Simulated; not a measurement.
# V_K (site 2) in K3YF6 (P2_1/c): charge-transition levels and formation energies, part 2 of 2

Charge states of V_K (site 2) in K3YF6 (P2_1/c), set against the band edges. Model: a cell of 60 host atoms with 1 K taken out.

Place-levels on PBEsol runs: charge-transition levels and formation energies with image-charge correction and potential alignment at the atomic sites.

So far. Step 3 (Levels against the band edges, PBEsol): Under PBEsol the gap is 6.62 eV, (+1/0) 0.00 (with band filling), (0/−1) 0.10 eV.

### 3. Levels against the band edges, PBEsol (continued)

Levels between the charges placed, in eV above the valence top:

|  | gap (eV) | (+1/0) | (0/−1) |
| --- | --- | --- | --- |
| PBEsol | 6.62 | 0.00 | 0.10 |

Corrections by state:

| charge | moment (μB) | image terms and alignment (eV) | band filling (eV) | ε used | over the lowest of its charge, as the program ranks them, band filling apart (eV) |
| --- | --- | --- | --- | --- | --- |
| +1 | 2.0 | -0.294 | -0.070 | principal values (6.99, 8.32, 23.13) | 0.000 |
| 0 | 1.0 | 0.000 | - | - | 0.000 |
| −1 | 0.0 | 0.363 | - | principal values (6.99, 8.32, 23.13) | 0.000 |
| +1 | 0.0 | -0.299 | - | principal values (6.99, 8.32, 23.13) | 0.052 |

The charged structures listed were also run neutral, and place-levels reads from each pair, by the potential or the spins, how wide the charge is by which they differ; that can be the carrier of either run.

```
charge  rms radius (Å)  spread where it is widest against the cell (Å)  wide from (Å)  reading
    +1             7.4                                            3.62           1.44     wide
    −1             7.2                                            4.01           1.44     wide
```

The neutral runs of these pairs need not share the spin of the lowest neutral state, and very wide values only mean spread over the cell.

From the program's caveats on the states, each cut to its opening words:

- charge +1 (2 μB): it parts from the run at its places by a charge that spreads by about 3.6 Å along one vector (1.4 Å or more is wide), by its potential at epsilon [2.04, 2.03, [...]
- charge +1 (2 μB): a band-filling correction moves a carrier to the host's band edge, which changes its energy by -0.070 eV
- charge +1 (2 μB): its displacements don't fall off away from the defect: farther atoms stand 0.076 Å off the host's places
- charge 0 (1 μB): its displacements don't fall off away from the defect: farther atoms stand 0.054 Å off the host's places
- charge −1: it parts from the run at its places by a charge that spreads by about 4 Å along one vector (1.4 Å or more is wide), by its potential at epsilon [2.04, 2.03, [...]
- charge +1: it parts from the run at its places by a charge that spreads by about 3.5 Å along one vector (1.4 Å or more is wide), by its potential at epsilon [2.04, 2.03, [...]
- charge +1: its displacements don't fall off away from the defect: farther atoms stand 0.068 Å off the host's places

Chemical potentials of the elements' reference phases, run alike. Formation energies (elemental references), with the Fermi level at the valence top and at the conduction bottom (gap 6.62 eV):

```
charge  at valence top (eV)  at conduction bottom (eV)  correction included (eV)
    +1                 6.47                      13.09                     -0.36
     0                 6.47                       6.47                      0.00
    −1                 6.57                      -0.05                      0.36
```

| Fermi level (eV) | lowest formation energy (eV) |
| --- | --- |
| 0.00 | 6.47 |
| 0.60 | 5.97 |
| 1.20 | 5.37 |
| 1.80 | 4.76 |
| 2.41 | 4.16 |
| 3.01 | 3.56 |
| 3.61 | 2.95 |
| 4.22 | 2.35 |
| 4.82 | 1.75 |
| 5.42 | 1.15 |
| 6.02 | 0.55 |
| 6.62 | -0.05 |

### 4. Placing the levels, r2SCAN

r2SCAN on the same structure is run to see how far the result rests on the functional, though not on the errors that semilocal functionals share; the sampling changes too, to one point at (¼, ¼, ¼), so differences hold both changes.

qm1.r2scan/input.yaml

```yaml
crystal:
  checkpoint: "../qm1.relax.run"
  host: checkpoint
total_charge: -1
basis:
  ecutwfc: 500
  xc_grid: 2
hamiltonian:
  xc: r2scan
kpoints:
  mp_grid: { grid: [1, 1, 1], shift: [0.25, 0.25, 0.25] }
scf:
  occupations: { method: fermi_dirac, width: 0.01 }
  max_iter: 80
output:
  forces: true
  eigenvalues: true
  charged_corrections:
    epsilon: [2.04, 2.03, 2.02]
    static_epsilon: [[8.87, 0.0, -5.17], [0.0, 8.32, 0.0], [-5.17, 0.0, 21.25]]
    defect_position: [0.425375, 0.127711, 0.742106]
checkpoint:
  write: "../qm1.r2scan.run"
  compress: false
  write_wavefunctions: false
  write_every: 100000
```

Elapsed: 18 s, on 4 threads of Intel Xeon 6975P-C (Granite Rapids), shared host; peak memory 2.7 GiB.

levels.r2scan.yaml

```yaml
host:
  run: host.r2scan.run
  levels_from: { run: edges.r2scan.run }
states: [qm1.r2scan.run, q0_M1.r2scan.run, qp1.r2scan.run, qp1_M2.r2scan.run]
geometry_from:
  qm1.r2scan.run: qm1.relax.run
  q0_M1.r2scan.run: q0_M1.relax_smeared.run
  qp1.r2scan.run: qp1.relax_smeared.run
  qp1_M2.r2scan.run: qp1_M2.relax.run
  host.r2scan.run: host.relax.run
chemical_potentials:
  K:
    energy: -1542.480493
    dataset: <sha256 of the dataset>
```

Launch:

```bash
$ dft place-levels levels.r2scan.yaml -- --threads 4 --pin off --max-ram 7536MiB
```

Numbers of over 12 decimals in the logs are rounded to 6 here.

The log of the run:

```text
[...]
(0/-1) 0.129 eV above the valence edge, 7.299 eV under the conduction edge
formation energy of charge +1: +7.163 eV with the Fermi level at the valence edge
formation energy of charge 0: +7.163 eV with the Fermi level at the valence edge
formation energy of charge -1: +7.292 eV with the Fermi level at the valence edge
  edges by r2scan of host.levels_from (edges.r2scan.run), its mesh sampled to repeats of 26.17 Å (the valence edge +0.020 eV and the conduction edge -0.543 eV from those of the host's own run), gap 7.428 eV; the host is sampled to repeats of 11.10 Å
[... the lines on each state left out ...]
```

Run time: 0.2 s. Hardware: 4 threads.

Under r2SCAN the gap is 7.43 eV, (+1/0) 0.00 (with band filling), (0/−1) 0.13 eV; the stage before (PBEsol, at other k-points) gave a gap of 6.62 eV and levels within 0.03 eV of these.

### 5. The ladder

Levels between neighbouring charges, in eV above each run's own valence top:

```
                                        gap (eV)  (+1/0)  (0/−1)  CPU time a state at this stage (restarts are quicker than cold starts)
            PBEsol, 2×2×2 shifted mesh      6.62    0.00    0.10                                                                 7.4 min
r2SCAN on PBEsol structures, (¼, ¼, ¼)      7.43    0.00    0.13                                                                 4.9 min
```

### 6. Results

* gap of the host: 6.62 eV (PBEsol)
* level (plus 1/0): 0.00 eV above the valence top (-0.07 eV above the valence top without the band-filling term)
* level (0/minus 1): 0.10 eV above the valence top
* lowest of the charges placed, just above the valence top (0.02 eV): 0
* lowest of the charges placed, just below the conduction bottom (0.02 eV): −1
* lowest formation energy at mid-gap of the charges run, elemental references: 3.26 eV

In words: Of the charges placed (−1, 0 and +1), the lowest changes at 0.10 eV (0/−1) above the valence top, in a gap of 6.62 eV. (0/−1) lies nearer to a band edge than the share of the finite-size correction in it (0.36 eV), and that correction holds for a localised charge alone. (0/−1) lies 0.10 eV from a band edge, less than the doubt on such levels. Charges below −1 were not placed, so these runs say nothing of levels that involve them. States placed: +1 at 2 μB and 0 μB; 0 at 1 μB; −1 at 0 μB. Other spin states or structures, where not listed, weren't placed. The program finds carriers beyond a band edge of the host and adds a band-filling term at charge +1 (-0.07 eV); steps to such a charge show no bound level, and a defect level inside a band would be read the same way. Keep in mind: PBEsol makes the gap too small and tends to spread out bound carriers; where a gas molecule sets a chemical potential or the host's formation energy, its binding is uncorrected.

[Logs are printed without paths, hosts, clocks, repeated set-up lines and the standing remarks that a program may print on its own settings, such as how far it seeks lower states.]

[Hosts, paths, dates, database ids (printed as entryN), source tags and the programs' standing remarks are cut or masked in the printed files.]

[Where a table of states has a column of steps, it counts the stored structures, which are thinned; the runs took as many ionic steps or more.]

[A defect's name tells the site on which it was built; relaxed atoms can leave that site.]

[For some hosts the program warned that the k-mesh of the response run may be too coarse for force constants and the static dielectric constant; such warnings are not shown here.]
